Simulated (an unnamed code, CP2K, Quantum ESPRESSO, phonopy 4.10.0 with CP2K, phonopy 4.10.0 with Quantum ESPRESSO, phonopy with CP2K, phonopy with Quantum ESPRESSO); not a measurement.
## BP (P6_3mc): what a setting does to phonons from forces

Which setting is enough for the force constants of BP (P6_3mc)?

Method: DFT LDA, scalar-relativistic, plane waves, JTH PAW pseudopotentials (first level), in Quantum ESPRESSO 7.5.

## 1. Set-up

Symmetry: P6_3mc, No. 186, hexagonal system. The conventional cell has a = 3.188 Å, b = 3.188 Å, c = 5.290 Å, α = 90.00°, β = 90.00°, γ = 120.00°. Nearest to B lie 4 P at 1.96 to 1.98 Å. Nearest to P lie 4 B at 1.96 to 1.98 Å. Farther neighbours are not listed.

## 2. A probe with smearing

A cheap run with smearing and empty bands tells whether the crystal has a gap, which sets the smearing width and the k meshes later on.

This step: DFT LDA, scalar-relativistic, plane waves, PAW; PAW set soft_1 (unnamed code).

input.yaml

```yaml
crystal:
  lattice:
    - [3.18831564, 0.0, 0.0]
    - [-1.59415782, 2.76116234, 0.0]
    - [0.0, 0.0, 5.29007353]
  atoms:
    - { symbol: B, position: [0.66666667, 0.33333333, 0.50040734] }
    - { symbol: B, position: [0.33333333, 0.66666667, 0.00040734] }
    - { symbol: P, position: [0.66666667, 0.33333333, 0.87459266] }
    - { symbol: P, position: [0.33333333, 0.66666667, 0.37459266] }
kpoints:
  mp_grid: { grid: [6, 6, 4] }
hamiltonian:
  xc: lda
  pseudopotentials: { kind: paw, paw: { folder: soft_1 }, xc_functional: pbe }
scf:
  occupations: { method: gaussian, width: 0.1 }
output:
  forces: true
  stress: true
  eigenvalues: true
```

Run with:

```console
> dft run input.yaml --threads 2 --pin off --max-ram 5120MiB --backend cpu --events-out ev --progress --plain --runs-dir out
```

Numbers of over 12 decimals in the logs are rounded to 6 here.

What it wrote:

```text
Engine: dft, aarch64-unknown-linux-gnu
Pseudopotentials: kind: paw
Pseudopotential: B, paw, valence charge 3, recommended cutoff 420 eV (normal), soft_1/B.paw
Pseudopotential: P, paw, valence charge 5, recommended cutoff 420 eV (normal), soft_1/P.paw
Functional definition: SPW92
  exchange = slater_x
  correlation = pw_c
Crystal: 4 atoms, lattice volume = 46.571 Å³
Basis set: ecut = 420 eV, 917 PW (Γ)
Bands: 12, of which v1, the nominal top of the filled ones, is band 8 counted from 1 (7 counted from 0)
Symmetry: 12 space group operations
Space group: P63mc (ITA 186), of the structure as read, at distance tolerance 3.6e-5 Å
k-points: 21 of 144 (time reversal used)
Non-local potential: B, projectors of the file, l = 0: 2, l = 1: 2, l = 2: 1
Non-local potential: P, projectors of the file, l = 0: 2, l = 1: 2, l = 2: 1
PAW form: soft (Blöchl's): semilocal exchange-correlation on the pseudo side does not see the compensation charge
[...]
E_smearing   = -0.000000  (= −TS)
  E_closure    = -0.000000  (closes the sum)
  Σ components = -1753.195694   (vs F -1753.195694, Δ=0.00e0)
--- Forces (eV/Å), atoms counted from 1 ---
  atom   1  B      0.00000000    -0.00000000    -0.01909138
  atom   2  B      0.00000000     0.00000000    -0.01909138
  atom   3  P     -0.00000000    -0.00000000     0.01907394
  atom   4  P     -0.00000000     0.00000000     0.01907394
  max |Σ_I F_I| component: 3.49e-5 eV/Å
--- Stress (GPa, compression-positive) ---
       -4.494654       0.000000      -0.000000
        0.000000      -4.494654      -0.000000
       -0.000000      -0.000000      -4.873919
  P = ⅓ Tr σ = -4.6211 GPa (-46.211 kbar)
--- Band table (eV; the first three rows and the last of 21) ---
  k-point 0: bands = [... 4 lower, 7.2778, 8.9487, 9.3858, 9.3858, 12.1029, 12.1029, 12.5482, 12.5848]
  k-point 1: bands = [... 4 lower, 7.4952, 7.4952, 8.9160, 8.9160, 12.5561, 12.5561, 12.7206, 13.1048]
  k-point 2: bands = [... 4 lower, 8.1030, 8.1030, 8.1030, 8.1030, 13.0421, 13.0421, 13.5041, 13.5041]
  k-point 20: bands = [... 4 lower, 2.8774, 2.8774, 6.5396, 6.5396, 12.5034, 12.5034, 14.1461, 14.1461]
[key lines of the parts left out:]
SCF converged after 7 iterations
Free energy (F): -1753.195694 eV
Fermi energy:    9.839716 eV
```

It took 1 s on 2 threads of Arm Neoverse V1, shared host; peak memory 0.26 GiB.

Worked out from the results:

```yaml
pressure: -4.621 GPa
gap_on_the_k_mesh: 0.9078 eV
volume_per_atom: 11.64 Å³
```

A gap of 0.91 eV opens on this mesh, so the crystal is taken as an insulator; the start stands at -4.6 GPa.

## 3. Relaxing the cell, Quantum ESPRESSO LDA

A level has its own equilibrium cell, which is sought here; levels that aren't relaxed below take the first one's cell. Plane waves with JTH PAW potentials: the basis doesn't move with the atoms and converges with the cutoff.

This step: DFT LDA, scalar-relativistic, plane waves, JTH PAW pseudopotentials (Quantum ESPRESSO 7.5).

relax.py

```python
import os
import numpy as np
from ase.io import read, write
from ase.calculators.espresso import Espresso, EspressoProfile
from ase.constraints import FixSymmetry
from ase.optimize import BFGS
from ase.filters import FrechetCellFilter

def calculator(label):
    return Espresso(profile=EspressoProfile(command='mpirun -n 2 pw.x -nk 2', pseudo_dir=os.path.abspath('pseudo')), directory=label,
                    pseudopotentials={'B': 'B.upf', 'P': 'P.upf'}, kpts=(9, 9, 4),
                    input_data=dict(ecutwfc=54.0, ecutrho=270.0, occupations='smearing', smearing='gaussian', degauss=0.002, conv_thr=1e-10,
                                    mixing_beta=0.7, electron_maxstep=200, tprnfor=True, tstress=True))

atoms = read('POSCAR')
atoms.set_constraint(FixSymmetry(atoms, symprec=1e-3))
atoms.calc = calculator('relax')
opt = BFGS(FrechetCellFilter(atoms), trajectory='relax.traj')
if not opt.run(fmax=0.002, steps=80):
    raise RuntimeError('relaxation not converged')
print('cell', atoms.cell.cellpar().round(4), 'volume per atom', round(atoms.get_volume() / len(atoms), 4))
```

POSCAR

```
B  P 
 1.0000000000000000
     3.1883156399999999    0.0000000000000000    0.0000000000000000
    -1.5941578199999999    2.7611623399999998    0.0000000000000000
     0.0000000000000000    0.0000000000000000    5.2900735299999999
 B   P  
   2   2
Direct
  0.6666666700000000  0.3333333300000000  0.5004073400000000
  0.3333333300000000  0.6666666700000000  0.0004073400000000
  0.6666666700000000  0.3333333300000000  0.8745926600000000
  0.3333333300000000  0.6666666700000000  0.3745926600000000
```

Run with:

```console
> python relax.py
```

What it wrote:

```text
[clock times left out]
Step          Energy          fmax
BFGS:    0    -1749.731670        0.355994
BFGS:    1    -1749.736570        0.310984
BFGS:    2    -1749.751733        0.018654
BFGS:    3    -1749.751766        0.008459
BFGS:    4    -1749.751770        0.003313
BFGS:    5    -1749.751770        0.003749
BFGS:    6    -1749.751769        0.003375
BFGS:    7    -1749.751770        0.001817
cell [  3.1578   3.1578   5.2393  90.      90.     120.    ] volume per atom 11.3113
```

The steps of the relaxation:

```csv
step,energy less that of the first step (eV),largest force (eV/Å),volume (Å³)
1,0.0000,0.0075,46.57
2,-0.0049,0.0017,46.40
3,-0.0201,0.0188,45.22
4,-0.0201,0.0085,45.25
5,-0.0201,0.0018,45.25
6,-0.0201,0.0004,45.25
7,-0.0201,0.0014,45.25
8,-0.0201,0.0014,45.25
```

```csv
"conventional cell, symmetrised",before,after,change
a (Å),3.188,3.158,-1.0 %
b (Å),3.188,3.158,-1.0 %
c (Å),5.290,5.239,-1.0 %
volume (Å³/atom),11.64,11.31,-2.8 %
```

Final coordinates:

```
B P
1.0
     3.15781    0.00000    0.00000
    -1.57891    2.73474    0.00000
     0.00000    0.00000    5.23926
B P
2 2
Direct
  0.66667 0.33333 0.50046
  0.33333 0.66667 0.00046
  0.66667 0.33333 0.87454
  0.33333 0.66667 0.37454
```

Worked out from the results:

* volume per atom: 11.31 Å³

The cutoff is raised for this step, since the stress converges more slowly than the forces and a low one would shrink the cell.

## 4. Displaced cells, Quantum ESPRESSO LDA (own cell)

At the zone centre all cells move alike, so single atoms of the unit cell are moved, by 0.02 Å along the few directions that symmetry leaves unlike. A plane-wave run of another program serves as the yardstick of the series.

forces.py

```python
import os
import numpy as np
from ase.io import read, write
from ase.calculators.espresso import Espresso, EspressoProfile
from glob import glob

def calculator(label):
    return Espresso(profile=EspressoProfile(command='mpirun -n 2 pw.x -nk 2', pseudo_dir=os.path.abspath('pseudo')), directory=label,
                    pseudopotentials={'B': 'B.upf', 'P': 'P.upf'}, kpts=(9, 9, 4),
                    input_data=dict(ecutwfc=40.0, ecutrho=200.0, occupations='smearing', smearing='gaussian', degauss=0.002, conv_thr=1e-10,
                                    mixing_beta=0.7, electron_maxstep=200, tprnfor=True, tstress=False))

forces = []
for name in sorted(glob('POSCAR-*')):
    atoms = read(name, format='vasp')
    atoms.calc = calculator(name.replace('POSCAR', 'disp'))
    forces.append(atoms.get_forces())
    print(name, 'energy', round(atoms.get_potential_energy(), 6), 'eV  largest force', round(float(abs(forces[-1]).max()), 5), 'eV/A', flush=True)
np.save('forces.npy', np.array(forces))
```

POSCAR

```
B  P 
 1.0000000000000000
     3.1578101190946608    0.0000000000000000    0.0000000000000000
    -1.5789050845473305    2.7347437690297829    0.0000000000000000
     0.0000000000000000    0.0000000000000000    5.2392564999999998
 B   P  
   2   2
Direct
  0.6666666666666667  0.3333333333333334  0.5004592000000000
  0.3333333333333334  0.6666666666666667  0.0004591999999999
  0.6666666666666667  0.3333333333333334  0.8745407999999999
  0.3333333333333334  0.6666666666666667  0.3745408000000000
```

displace.py

```python
import phonopy
from phonopy.interface.calculator import read_crystal_structure, write_supercells_with_displacements

cell, info = read_crystal_structure('POSCAR', interface_mode='vasp')
ph = phonopy.Phonopy(cell, supercell_matrix=[1, 1, 1], primitive_matrix='P')
ph.generate_displacements(distance=0.02)
write_supercells_with_displacements('vasp', ph.supercell, ph.supercells_with_displacements)
ph.save('phonopy_disp.yaml')
print(len(ph.supercells_with_displacements), 'displaced supercells of', len(ph.supercell), 'atoms')
```

Run with:

```console
> python displace.py
> python forces.py
```

What it wrote:

```text
POSCAR-001 energy -1749.732945 eV  largest force 0.37829 eV/A
POSCAR-002 energy -1749.733002 eV  largest force 0.36261 eV/A
POSCAR-003 energy -1749.732455 eV  largest force 0.42192 eV/A
POSCAR-004 energy -1749.732399 eV  largest force 0.43687 eV/A
```

Hardware: 2 MPI ranks.

The largest force components lie between 0.36 and 0.44 eV/Å. The forces are taken at 40 Ry, well under the cutoff of the relaxation, so they carry a larger basis error.

## 5. From forces to phonons, Quantum ESPRESSO LDA (own cell)

Forces over shifts give the constants, symmetry fills in the rest, and the drift of the forces is removed so that the acoustic modes vanish at Γ.

phonons.py

```python
import numpy as np
import phonopy

ph = phonopy.load('phonopy_disp.yaml', produce_fc=False, is_nac=False)
f = np.load('forces.npy')
ph.forces = f - f.mean(axis=1, keepdims=True)
ph.produce_force_constants()
ph.symmetrize_force_constants()
ph.run_qpoints([[0, 0, 0]])
print('THz', np.round(ph.qpoints.frequencies[0], 3))
ph.set_irreps([0, 0, 0], degeneracy_tolerance=0.05)
ph.show_irreps()
```

Run with:

```console
> python phonons.py
```

What it wrote:

```text
THz [ 0.     0.     0.     6.376  6.376 15.596 23.278 23.429 23.429 24.254
 24.553 24.553]

-------------------------------
  Irreducible representations
-------------------------------
q-point: [0. 0. 0.]
Point group: 6mm
Point group at q-point: 6mm

Original rotation matrices:

     1         2         3         4         5         6
 --------  --------  --------  --------  --------  --------
  1  0  0   1 -1  0   0 -1  0  -1  0  0  -1  1  0   0  1  0
  0  1  0   1  0  0   1 -1  0   0 -1  0  -1  0  0  -1  1  0
  0  0  1   0  0  1   0  0  1   0  0  1   0  0  1   0  0  1

     7         8         9        10        11        12
 --------  --------  --------  --------  --------  --------
  0  1  0   1  0  0   1 -1  0   0 -1  0  -1  0  0  -1  1  0
  1  0  0   1 -1  0   0 -1  0  -1  0  0  -1  1  0   0  1  0
  0  0  1   0  0  1   0  0  1   0  0  1   0  0  1   0  0  1

Transformation matrix:

 1.000  0.000  0.000
 0.000  1.000  0.000
 0.000  0.000  1.000

Rotation matrices after transformation matrix:

     E        C6        C3        C2        C3        C6
 --------  --------  --------  --------  --------  --------
  1  0  0   1 -1  0   0 -1  0  -1  0  0  -1  1  0   0  1  0
  0  1  0   1  0  0   1 -1  0   0 -1  0  -1  0  0  -1  1  0
  0  0  1   0  0  1   0  0  1   0  0  1   0  0  1   0  0  1

    sgd       sgv       sgd       sgv       sgd       sgv
 --------  --------  --------  --------  --------  --------
  0  1  0   1  0  0   1 -1  0   0 -1  0  -1  0  0  -1  1  0
  1  0  0   1 -1  0   0 -1  0  -1  0  0  -1  1  0   0  1  0
  0  0  1   0  0  1   0  0  1   0  0  1   0  0  1   0  0  1

Character table:

  1 (  -0.000): Not found. Try adjusting tolerance value in IRREPS.
    ( 3,   0.0) ( 2,   0.0) ( 0,   0.0) ( 1, 180.0) ( 0,   0.0) ( 2,   0.0)
    ( 1,   0.0) ( 1,   0.0) ( 1,   0.0) ( 1,   0.0) ( 1,   0.0) ( 1,   0.0)

  4 (   6.376): E2
    ( 2,   0.0) ( 1, 180.0) ( 1, 180.0) ( 2,   0.0) ( 1, 180.0) ( 1, 180.0)
    ( 0,   0.0) ( 0,   0.0) ( 0,   0.0) ( 0,   0.0) ( 0,   0.0) ( 0,   0.0)

  6 (  15.596): B1
    ( 1,   0.0) ( 1, 180.0) ( 1,   0.0) ( 1, 180.0) ( 1,   0.0) ( 1, 180.0)
    ( 1, 180.0) ( 1,   0.0) ( 1, 180.0) ( 1,   0.0) ( 1, 180.0) ( 1,   0.0)

  7 (  23.278): B1
    ( 1,   0.0) ( 1, 180.0) ( 1,   0.0) ( 1, 180.0) ( 1,   0.0) ( 1, 180.0)
    ( 1, 180.0) ( 1,   0.0) ( 1, 180.0) ( 1,   0.0) ( 1, 180.0) ( 1,   0.0)

  8 (  23.429): E2
    ( 2,   0.0) ( 1, 180.0) ( 1, 180.0) ( 2,   0.0) ( 1, 180.0) ( 1, 180.0)
    ( 0,   0.0) ( 0,   0.0) ( 0,   0.0) ( 0,   0.0) ( 0,   0.0) ( 0,   0.0)

 10 (  24.254): A1
    ( 1,   0.0) ( 1,   0.0) ( 1,   0.0) ( 1,   0.0) ( 1,   0.0) ( 1,   0.0)
    ( 1,   0.0) ( 1,   0.0) ( 1,   0.0) ( 1,   0.0) ( 1,   0.0) ( 1,   0.0)

 11 (  24.553): E1
    ( 2,   0.0) ( 1,   0.0) ( 1, 180.0) ( 2, 180.0) ( 1, 180.0) ( 1,   0.0)
    ( 0,   0.0) ( 0,   0.0) ( 0,   0.0) ( 0,   0.0) ( 0,   0.0) ( 0,   0.0)
```

Worked out from the results:

```yaml
highest_optical_zone_centre_mode_no_lo_to_term: 819.0 cm⁻¹
lowest_optical_zone_centre_mode: 212.7 cm⁻¹
```

No LO-TO term; unit eigenvectors of the mass-weighted matrix. Modes at Γ, with each element's share of the kinetic energy:

```csv
mode,frequency (cm⁻¹),B %,P %
1,0.0,26,74
2,0.0,26,74
3,0.0,26,74
4,212.7,24,76
5,212.7,24,76
6,520.2,0,100
7,776.5,100,0
8,781.5,76,24
9,781.5,76,24
10,809.0,74,26
11,819.0,74,26
12,819.0,74,26
```

Displacements in mode 5 (212.7 cm⁻¹), the largest set to 1:
```
B1  -0.25 -0.95  0.00
B2   0.25  0.95  0.00
P3   0.27  1.00  0.00
P4  -0.27 -1.00  0.00
```

Displacements in mode 12 (819.0 cm⁻¹), the largest set to 1:
```
B1   0.27  1.00  0.00
B2   0.27  1.00  0.00
P3  -0.09 -0.35  0.00
P4  -0.09 -0.35  0.00
```

The lowest optical mode at Γ lies at 213 cm⁻¹.

## 6. Displaced cells, k mesh 12×12×5

Forces are sums over the zone, so the k mesh is scanned at a fixed cell. Gaussian orbitals (SZV-MOLOPT-SR-GTH) carry the states and a plane-wave grid the density; both limit the forces.

This step: DFT LDA, Gaussian and plane waves, SZV-MOLOPT-SR-GTH basis, GTH pseudopotentials (CP2K 2026.2).

forces.py

```python
import os
import numpy as np
from ase.io import read, write
from ase.units import Rydberg
from ase.calculators.cp2k import CP2K
from glob import glob

INP = '''&FORCE_EVAL
 &DFT
  &XC
   &XC_FUNCTIONAL PADE
   &END
  &END
  &MGRID
   REL_CUTOFF 60
  &END
  &QS
   EPS_DEFAULT 1E-12
  &END
  &KPOINTS
   SCHEME MONKHORST-PACK 12 12 5
   GAMMA_CENTERED T
  &END
  &SCF
   EPS_SCF 2E-8
   SCF_GUESS ATOMIC
   ADDED_MOS 8
   &DIAGONALIZATION
   &END
   &MIXING
    METHOD BROYDEN_MIXING
    ALPHA 0.2
    NBUFFER 10
   &END
   &SMEAR
    METHOD FERMI_DIRAC
    ELECTRONIC_TEMPERATURE 300
   &END
  &END
 &END
&END'''

def calculator(label):
    return CP2K(command='mpirun -n 2 cp2k.psmp -s', label=label, xc=None, basis_set='SZV-MOLOPT-SR-GTH', basis_set_file='BASIS_MOLOPT',
                potential_file='GTH_POTENTIALS', pseudo_potential='GTH-PADE', cutoff=800 * Rydberg, max_scf=200,
                stress_tensor=False, print_level='MEDIUM', inp=INP)

forces = []
for name in sorted(glob('POSCAR-*')):
    atoms = read(name, format='vasp')
    atoms.calc = calculator(name.replace('POSCAR', 'disp'))
    forces.append(atoms.get_forces())
    print(name, 'energy', round(atoms.get_potential_energy(), 6), 'eV  largest force', round(float(abs(forces[-1]).max()), 5), 'eV/A', flush=True)
    atoms.calc.close()
np.save('forces.npy', np.array(forces))
```

POSCAR is that of step 4.

displace.py is that of step 4.

Run with:

```console
> python displace.py
> python forces.py
```

What it wrote:

```text
POSCAR-001 energy -513.895354 eV  largest force 0.32791 eV/A
POSCAR-002 energy -513.889339 eV  largest force 0.66448 eV/A
POSCAR-003 energy -513.888759 eV  largest force 0.72884 eV/A
POSCAR-004 energy -513.894791 eV  largest force 0.38919 eV/A
```

The largest force components lie between 0.33 and 0.73 eV/Å.

## 7. From forces to phonons, k mesh 12×12×5

phonons.py is that of step 5.

Run with:

```console
> python phonons.py
```

What it wrote:

```text
THz [-0.     0.     0.     7.607  7.607 17.776 26.823 26.823 27.195 27.734
 28.181 28.181]

-------------------------------
  Irreducible representations
-------------------------------
q-point: [0. 0. 0.]
Point group: 6mm
Point group at q-point: 6mm

Original rotation matrices:

     1         2         3         4         5         6
 --------  --------  --------  --------  --------  --------
  1  0  0   1 -1  0   0 -1  0  -1  0  0  -1  1  0   0  1  0
  0  1  0   1  0  0   1 -1  0   0 -1  0  -1  0  0  -1  1  0
  0  0  1   0  0  1   0  0  1   0  0  1   0  0  1   0  0  1

     7         8         9        10        11        12
 --------  --------  --------  --------  --------  --------
[...]
Transformation matrix:

 1.000  0.000  0.000
 0.000  1.000  0.000
 0.000  0.000  1.000

Rotation matrices after transformation matrix:

     E        C6        C3        C2        C3        C6
 --------  --------  --------  --------  --------  --------
[...]
sgd       sgv       sgd       sgv       sgd       sgv
 --------  --------  --------  --------  --------  --------
[...]
1  0  0   1 -1  0   0 -1  0  -1  0  0  -1  1  0   0  1  0
  0  0  1   0  0  1   0  0  1   0  0  1   0  0  1   0  0  1

Character table:

  1 (  -0.000): Not found. Try adjusting tolerance value in IRREPS.
    ( 3,   0.0) ( 2,   0.0) ( 0,   0.0) ( 1, 180.0) ( 0,   0.0) ( 2,   0.0)
    ( 1,   0.0) ( 1,   0.0) ( 1,   0.0) ( 1,   0.0) ( 1,   0.0) ( 1,   0.0)

  4 (   7.607): E2
    ( 2,   0.0) ( 1, 180.0) ( 1, 180.0) ( 2,   0.0) ( 1, 180.0) ( 1, 180.0)
[...]
6 (  17.776): B1
[...]
7 (  26.823): E2
[...]
9 (  27.195): B1
[...]
10 (  27.734): A1
[...]
11 (  28.181): E1
    ( 2,   0.0) ( 1,   0.0) ( 1, 180.0) ( 2, 180.0) ( 1, 180.0) ( 1,   0.0)
    ( 0,   0.0) ( 0,   0.0) ( 0,   0.0) ( 0,   0.0) ( 0,   0.0) ( 0,   0.0)
```

The highest optical mode goes from 819 cm⁻¹ in the first run to 940 cm⁻¹ in the same cell.

## 8. The two compared: Quantum ESPRESSO LDA JTH PAW 40 (own cell) and CP2K LDA SZV-MOLOPT-SR-GTH 800, k 12x12x5

Modes are matched by rank at each shared wavevector, so modes of unlike symmetry can be paired where their order differs.

Numbers from this step:

```
root-mean-square difference : 102.2 cm⁻¹
largest difference          : 125.6 cm⁻¹
```

Mode numbers are those of the first run; the acoustic modes at Γ are left out. Frequencies side by side, by row:

```csv
q (reciprocal lattice),mode,Quantum ESPRESSO LDA JTH PAW 40 (own cell) (cm⁻¹),"CP2K LDA SZV-MOLOPT-SR-GTH 800, k 12x12x5 (cm⁻¹)"
0 0 0,4,212.7,253.7
0 0 0,5,212.7,253.7
0 0 0,6,520.2,593
0 0 0,7,776.5,894.7
0 0 0,8,781.5,894.7
0 0 0,9,781.5,907.1
0 0 0,10,809,925.1
0 0 0,11,819,940
0 0 0,12,819,940
```

The largest difference on the solved modes is 125.6 cm⁻¹, 15 % of the first level's highest frequency, between 782 and 907 cm⁻¹ as paired by rank.

## 9. Forces on displaced atoms, k mesh 3×3×1

forces.py: that of step 6 with these lines changed.

```diff
@@ -20,3 +20,3 @@
   &KPOINTS
-   SCHEME MONKHORST-PACK 12 12 5
+   SCHEME MONKHORST-PACK 3 3 1
    GAMMA_CENTERED T
```

POSCAR is that of step 6.

displace.py is that of step 6.

Run with:

```console
> python displace.py
> python forces.py
```

What it wrote:

```text
POSCAR-001 energy -513.355489 eV  largest force 1.24811 eV/A
POSCAR-002 energy -513.380733 eV  largest force 0.72345 eV/A
POSCAR-003 energy -513.380203 eV  largest force 0.78111 eV/A
POSCAR-004 energy -513.35498 eV  largest force 1.30364 eV/A
```

The largest force components lie between 0.72 and 1.3 eV/Å.

(Continued in part 2 of 2.)

[Host names and launcher messages were left out of these logs when they were recorded.]

[Logs are printed without paths, hosts, clocks, repeated set-up lines and the standing remarks that a program may print on its own settings, such as how far it seeks lower states.]

[Hosts, paths, dates, database ids (printed as entryN), source tags and the programs' standing remarks are cut or masked in the printed files.]
